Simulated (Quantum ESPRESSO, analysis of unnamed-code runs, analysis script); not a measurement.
# Where V_O puts its levels in Li2O (Fm-3m) (Quantum ESPRESSO)

Aim: transition levels and formation energies of V_O in Li2O (Fm-3m), from a cell of 81 host atoms with 1 O taken out.

Method: Quantum ESPRESSO plane-wave DFT, PBEsol, GBRV 1.5 PBEsol potentials, in Quantum ESPRESSO 7.5.

### Step 1. Set-up

The cell holds 80 atoms: 54 Li and 26 O. Its edges and angles: a = 9.821 Å, b = 9.821 Å, c = 9.821 Å, α = 60.0°, β = 60.0°, γ = 60.0°. It derives from Li2O (space group Fm-3m). Nearest the centre at fractional (0.667, 0.333, 0.667): Li31 at 2.00 Å, Li44 at 2.00 Å, Li68 at 2.00 Å, Li34 at 2.00 Å, Li62 at 2.00 Å, Li58 at 2.00 Å, Li40 at 2.00 Å, Li71 at 2.00 Å.

Coordinates:

```
CELL_PARAMETERS angstrom
0.00000 6.94475 6.94475
6.94475 0.00000 6.94475
6.94475 6.94475 0.00000
ATOMIC_POSITIONS crystal
Li 0.25000 0.25000 0.25000
Li 0.08333 0.08333 0.08333
O 0.00000 0.00000 0.00000
Li 0.25000 0.25000 0.58333
Li 0.08333 0.08333 0.41667
O 0.00000 0.00000 0.33333
Li 0.25000 0.25000 0.91667
Li 0.08333 0.08333 0.75000
O 0.00000 0.00000 0.66667
Li 0.25000 0.58333 0.25000
Li 0.08333 0.41667 0.08333
O 0.00000 0.33333 0.00000
Li 0.25000 0.58333 0.58333
Li 0.08333 0.41667 0.41667
O 0.00000 0.33333 0.33333
Li 0.25000 0.58333 0.91667
Li 0.08333 0.41667 0.75000
O 0.00000 0.33333 0.66667
Li 0.25000 0.91667 0.25000
Li 0.08333 0.75000 0.08333
O 0.00000 0.66667 0.00000
Li 0.25000 0.91667 0.58333
Li 0.08333 0.75000 0.41667
O 0.00000 0.66667 0.33333
Li 0.25000 0.91667 0.91667
Li 0.08333 0.75000 0.75000
O 0.00000 0.66667 0.66667
Li 0.58333 0.25000 0.25000
Li 0.41667 0.08333 0.08333
O 0.33333 0.00000 0.00000
Li 0.58333 0.25000 0.58333
Li 0.41667 0.08333 0.41667
O 0.33333 0.00000 0.33333
Li 0.58333 0.25000 0.91667
Li 0.41667 0.08333 0.75000
O 0.33333 0.00000 0.66667
Li 0.58333 0.58333 0.25000
Li 0.41667 0.41667 0.08333
O 0.33333 0.33333 0.00000
Li 0.58333 0.58333 0.58333
Li 0.41667 0.41667 0.41667
O 0.33333 0.33333 0.33333
Li 0.58333 0.58333 0.91667
Li 0.41667 0.41667 0.75000
O 0.33333 0.33333 0.66667
Li 0.58333 0.91667 0.25000
Li 0.41667 0.75000 0.08333
O 0.33333 0.66667 0.00000
Li 0.58333 0.91667 0.58333
Li 0.41667 0.75000 0.41667
O 0.33333 0.66667 0.33333
Li 0.58333 0.91667 0.91667
Li 0.41667 0.75000 0.75000
O 0.33333 0.66667 0.66667
Li 0.91667 0.25000 0.25000
Li 0.75000 0.08333 0.08333
O 0.66667 0.00000 0.00000
Li 0.91667 0.25000 0.58333
Li 0.75000 0.08333 0.41667
O 0.66667 0.00000 0.33333
Li 0.91667 0.25000 0.91667
Li 0.75000 0.08333 0.75000
O 0.66667 0.00000 0.66667
Li 0.91667 0.58333 0.25000
Li 0.75000 0.41667 0.08333
O 0.66667 0.33333 0.00000
Li 0.91667 0.58333 0.58333
Li 0.75000 0.41667 0.41667
O 0.66667 0.33333 0.33333
Li 0.91667 0.58333 0.91667
Li 0.75000 0.41667 0.75000
Li 0.91667 0.91667 0.25000
Li 0.75000 0.75000 0.08333
O 0.66667 0.66667 0.00000
Li 0.91667 0.91667 0.58333
Li 0.75000 0.75000 0.41667
O 0.66667 0.66667 0.33333
Li 0.91667 0.91667 0.91667
Li 0.75000 0.75000 0.75000
O 0.66667 0.66667 0.66667
```

Screening for the image-charge correction: ε∞ = 2.94, ε0 = 7.43, from a response run on this crystal (DFPT, PBEsol, ph.x of Quantum ESPRESSO) at that run's own cell.

The relaxed host is scaled by +1.1 % along all axes; the dielectric constants are those of the unstrained host.

The cell's shortest repeat is 9.8 Å.

### Step 2. Quantum ESPRESSO: the charge states

Each charge needs its own total energy at its own relaxed structure. These runs start from structures relaxed at a lower cutoff in the same cell. A uniform background keeps charged cells neutral.

Method: Quantum ESPRESSO plane-wave DFT, PBEsol, GBRV 1.5 PBEsol potentials. One state in full; the table below says how the others differ.

pw.in reads:

```
&CONTROL
  calculation = 'relax'
  prefix = 'pwscf'
  outdir = './tmp'
  pseudo_dir = './pseudo'
  tprnfor = .true.
  disk_io = 'low'
  nstep = 70
  forc_conv_thr = 0.00097
  etot_conv_thr = 0.0001
/
&SYSTEM
  ibrav = 0
  nat = 80
  ntyp = 2
  ecutwfc = 40
  ecutrho = 324
  nbnd = 162
  occupations = 'fixed'
  tot_charge = 2
  nosym = .true.
/
&ELECTRONS
  conv_thr = 8d-08
  electron_maxstep = 100
  mixing_beta = 0.5
/
&IONS
  ion_dynamics = 'bfgs'
/
ATOMIC_SPECIES
Li     6.9400 li_pbesol_v1.4.uspp.F.UPF
O     15.9990 o_pbesol_v1.2.uspp.F.UPF
CELL_PARAMETERS angstrom
   0.0000000000    6.9447480753    6.9447480753
   6.9447480753    0.0000000000    6.9447480753
   6.9447480753    6.9447480753    0.0000000000
ATOMIC_POSITIONS crystal
Li     0.2509812226    0.2488702850    0.2507435023
Li     0.0848542496    0.0794642785    0.0848409103
[... 28 atom lines left out ...]
Li     0.5698707264    0.2359226174    0.5693291215
[... 2 atom lines left out ...]
Li     0.5695875982    0.2369136352    0.9576142626
[... 5 atom lines left out ...]
Li     0.5699998405    0.6240162396    0.5695506185
[... 3 atom lines left out ...]
Li     0.3754818117    0.4301649339    0.7642658550
O      0.3355919238    0.3330852814    0.6667312171
[... 8 atom lines left out ...]
O      0.3355029042    0.6645664998    0.6667752893
[... 2 atom lines left out ...]
O      0.6670638986    0.0022675981   -0.0022052854
Li     0.9591801000    0.2358668688    0.5695006684
[... 3 atom lines left out ...]
Li     0.7644497575    0.0426168529    0.7632183761
[... 5 atom lines left out ...]
Li     0.7646501588    0.4303112248    0.3756480169
O      0.6670763911    0.3332649000    0.3353662113
[... 1 atom line left out ...]
Li     0.7645520548    0.4310699910    0.7642290864
[... 8 atom lines left out ...]
O      0.6671456126    0.6647605454    0.6668031019
K_POINTS crystal
1
0.25 0.25 0.25 1.0
```

pp_potential.in reads:

```
&INPUTPP
  prefix = 'pwscf'
  outdir = './tmp'
  filplot = 'potential.dat'
  plot_num = 11
/
&PLOT
  nfile = 1
  filepp(1) = 'potential.dat'
  iflag = 3
  output_format = 6
  fileout = 'potential.cube'
/
```

The run is started by

```bash
$ OMP_NUM_THREADS=1 mpirun -n 8 pw.x -in pw.in > pw.out
$ OMP_NUM_THREADS=1 mpirun -n 8 pp.x -in pp_potential.in > pp_potential.out
```

Output:

```text
[shortened: banners, details of potentials and solvers, and blank lines are left out]
     one sub-group per band group will be used
     scalapack distributed-memory algorithm (size of sub-group:  2*  2 procs)
     bravais-lattice index     =            0
     lattice parameter (alat)  =      18.5597  a.u.
     unit-cell volume          =    4520.6000 (a.u.)^3
     number of atoms/cell      =           80
     number of atomic types    =            2
     number of electrons       =       316.00
     number of Kohn-Sham states=          162
     kinetic-energy cutoff     =      40.0000  Ry
     charge density cutoff     =     324.0000  Ry
     scf convergence threshold =      8.0E-08
     mixing beta               =       0.5000
     number of iterations used =            8  plain     mixing
     energy convergence thresh.=      1.0E-04
     force convergence thresh. =      9.7E-04
     Exchange-correlation= SLA  PW   PSX  PSC
                           (   1   4  10   8   0   0   0)
     nstep                     =           70
     crystal axes: (cart. coord. in units of alat)
               a(1) = (   0.000000   0.707107   0.707107 )
               a(2) = (   0.707107   0.000000   0.707107 )
               a(3) = (   0.707107   0.707107   0.000000 )
     PseudoPot. # 1 for Li read from file:
     li_pbesol_v1.4.uspp.F.UPF
     Pseudo is Ultrasoft, Zval =  3.0
     PseudoPot. # 2 for O  read from file:
     o_pbesol_v1.2.uspp.F.UPF
     Pseudo is Ultrasoft + core correction, Zval =  6.0
[...]
atomic species   valence    mass     pseudopotential
     Li                3.00     6.94000     Li( 1.00)
     O                 6.00    15.99900     O ( 1.00)
     No symmetry found
     site n.     atom                  positions (alat units)
         1        Li     tau(   1) = (   0.3532803   0.3547730   0.3534484  )
[...]
number of k points=     1
                       cart. coord. in units 2pi/alat
        k(    1) = (   0.1767767   0.1767767   0.1767767), wk =   2.0000000
     Dense  grid:   445335 G-vectors     FFT dimensions: ( 108, 108, 108)
     Smooth grid:   154573 G-vectors     FFT dimensions: (  75,  75,  75)
     starting charge     293.6563, renormalised to     316.0000
     Self-consistent Calculation
     iteration #  1     ecut=    40.00 Ry     beta= 0.50
     total energy              =   -1621.53724715 Ry
     estimated scf accuracy    <       2.48852911 Ry
     iteration #  2     ecut=    40.00 Ry     beta= 0.50
[...]
total energy              =   -1621.44110279 Ry
     estimated scf accuracy    <       0.00000010 Ry
     iteration # 12     ecut=    40.00 Ry     beta= 0.50
[...]
k = 0.1768 0.1768 0.1768 ( 19315 PWs)   bands (ev):
   -39.8963 -39.8813 -39.8765 -39.8724 -39.8635 -39.8583 -39.8550 -39.8421
[...]
highest occupied, lowest unoccupied level (ev):     2.5061    5.2365
!    total energy              =   -1621.44110279 Ry
     estimated scf accuracy    <       0.00000002 Ry
[...]
convergence has been achieved in  12 iterations
     Forces acting on atoms (cartesian axes, Ry/au):
     atom    1 type  1   force =     0.00010706   -0.00035578    0.00008211
[...]
Total force =     0.004761     Total SCF correction =     0.000089
[...]
bfgs converged in   1 scf cycles and   0 bfgs steps
[...]
End of BFGS Geometry Optimization
     Final energy             =   -1621.4411027886 Ry
[...]
ATOMIC_POSITIONS (crystal)
Li               0.2509812226        0.2488702850        0.2507435023
[...]
JOB DONE.
```

The job ended after 46 s (8 MPI ranks of Arm Neoverse V1, shared host; peak memory 1.9 GiB).

The runs, on 8 MPI ranks of Arm Neoverse V1, shared host:

| charge | moment held (μB) | k-points | occupations | outcome | force calls | largest force component (eV/Å) | time |
| --- | --- | --- | --- | --- | --- | --- | --- |
| +2 | no spin | one point at (¼, ¼, ¼) | fixed | converged | 1 | 0.024 | 46 s |
| 0 | no spin | one point at (¼, ¼, ¼) | fixed | converged | 2 | 0.024 | 64 s |
| +1 | 1 | one point at (¼, ¼, ¼) | fixed | converged | 2 | 0.021 | 2.9 min |

### Step 3. Corrections and levels

A charged cell interacts with its periodic copies and the background. The energy of a point charge, screened by the host's static dielectric constant, removes the leading part. The potential at far atoms (Gaussian weight of 0.7 Å), less the host's and less the model's, gives a shift, which enters times the charge.

The host is the defect-free supercell at the same k-points; band edges come from the unit cell, dense mesh. Chemical potentials: Li (bcc) and O (O2 molecule), in the same program.

Quantum ESPRESSO, by state, in eV:

| charge | moment (μB) | energy over the host, electrons at the valence top | point-charge term | shift at far sites | its spread | correction |
| --- | --- | --- | --- | --- | --- | --- |
| +2 | 0 | 438.252 | 1.280 | -0.211 | 0.082 | 0.857 |
| 0 | 0 | 442.954 | 0.000 | -0.140 | 0.029 | 0.000 |
| +1 | 1 | 440.249 | 0.320 | -0.156 | 0.047 | 0.164 |

Potentials at atomic sites for charge +2, some of the atoms:

| atom | distance from the model charge, at the starting site (Å) | potential less the host's (eV) | point-charge model (eV) |
| --- | --- | --- | --- |
| Li40 | 2.331 | -0.399 | -0.450 |
| Li31 | 2.338 | -0.406 | -0.446 |
| O45 | 3.253 | -0.144 | -0.044 |
| O80 | 3.258 | -0.143 | -0.043 |
| Li41 | 3.890 | -0.096 | 0.104 |
| Li50 | 3.893 | -0.094 | 0.104 |
| Li56 | 3.895 | -0.092 | 0.105 |
| Li43 | 3.898 | -0.096 | 0.105 |
| Li75 | 3.899 | -0.098 | 0.105 |
| O30 | 4.647 | -0.173 | 0.217 |
| Li17 | 5.041 | 0.037 | 0.179 |
| Li79 | 5.045 | 0.041 | 0.179 |
| Li28 | 5.047 | 0.038 | 0.178 |
| O36 | 5.668 | 0.000 | 0.216 |
| Li32 | 6.010 | 0.081 | 0.224 |
| Li19 | 6.021 | -0.073 | 0.265 |

Levels between the charges obtained, the lowest state of each, in eV from the valence top:

| level | corrected | uncorrected |
| --- | --- | --- |
| (+2/+1) | 1.303 | 1.996 |
| (+1/0) | 2.541 | 2.705 |

Limit set by the element alone; other compounds of these elements are not counted. Chemical potentials from the elements' reference states: Li 0.00 eV, O -5.63 eV. Formation energy by charge state (Li-rich; gap 4.83 eV):

| charge | at valence top (eV) | at conduction bottom (eV) | correction included (eV) |
| --- | --- | --- | --- |
| +2 | -2.97 | 6.69 | 0.86 |
| +1 | -1.67 | 3.16 | 0.16 |
| 0 | 0.87 | 0.87 | 0.00 |

| Fermi level (eV) | lowest formation energy (eV) |
| --- | --- |
| 0.00 | -2.97 |
| 0.44 | -2.10 |
| 0.88 | -1.22 |
| 1.32 | -0.35 |
| 1.76 | 0.08 |
| 2.20 | 0.52 |
| 2.64 | 0.87 |
| 3.08 | 0.87 |
| 3.52 | 0.87 |
| 3.96 | 0.87 |
| 4.39 | 0.87 |
| 4.83 | 0.87 |

Limit set by the element alone; other compounds of these elements are not counted. Chemical potentials from the elements' reference states: O 0.00 eV, Li -2.82 eV. Formation energies (O-rich), with the Fermi level at the valence top and at the conduction bottom (gap 4.83 eV):

| charge | at valence top (eV) | at conduction bottom (eV) | correction included (eV) |
| --- | --- | --- | --- |
| +2 | 2.66 | 12.33 | 0.86 |
| +1 | 3.96 | 8.80 | 0.16 |
| 0 | 6.50 | 6.50 | 0.00 |

```tsv
Fermi level (eV)	lowest formation energy (eV)
0.00	2.66
0.44	3.54
0.88	4.42
1.32	5.28
1.76	5.72
2.20	6.16
2.64	6.50
3.08	6.50
3.52	6.50
3.96	6.50
4.39	6.50
4.83	6.50
```

### Step 4. Results

```yaml
gap_of_the_host: 4.83 eV
level_plus_2_plus_1: 1.30 eV above the valence top
level_plus_1_over_0: 2.54 eV above the valence top
formation_energy_at_charge_plus_2_fermi_level_at_the_valence_top_the_exchanged_atoms_from_their_elements: 2.66 eV
formation_energy_at_charge_plus_1_fermi_level_at_the_valence_top_the_exchanged_atoms_from_their_elements: 3.96 eV
formation_energy_at_charge_0_fermi_level_at_the_valence_top_the_exchanged_atoms_from_their_elements: 6.50 eV
```

What this shows: With Quantum ESPRESSO, V_O has (+2/+1) at 1.30 and (+1/0) at 2.54 eV above the valence top, in a gap of 4.83 eV (charges 0 to +2 were run). The largest correction, 0.857 eV at charge +2, is 1.280 eV from the point charge and -0.423 eV from the shift. The cell is strained by 1.05 % along each axis, and the dielectric constants are those of the unstrained crystal. The potential shift scatters over the far sites; times the charge that is up to 0.16 eV, a measure of how far the corrections hold. Under Li-rich conditions the lowest formation energy of the charges run is negative for Fermi levels from 0.00 to 1.67 eV. The elemental reference is the O2 molecule, taken at 0 K, with no correction of the binding and no zero-point energy. What this leaves open: one k-point off the zone centre stands for the whole zone; PBEsol makes the gap too small and tends to spread out bound carriers.

[Logs are printed without paths, hosts, clocks, repeated set-up lines and the standing remarks that a program may print on its own settings, such as how far it seeks lower states.]

[Hosts, paths, dates, database ids (printed as entryN), source tags and the programs' standing remarks are cut or masked in the printed files.]

[Where a table of states has a column of steps, it counts the stored structures, which are thinned; the runs took as many ionic steps or more.]

[For some hosts the program warned that the k-mesh of the response run may be too coarse for force constants and the static dielectric constant; such warnings are not shown here.]
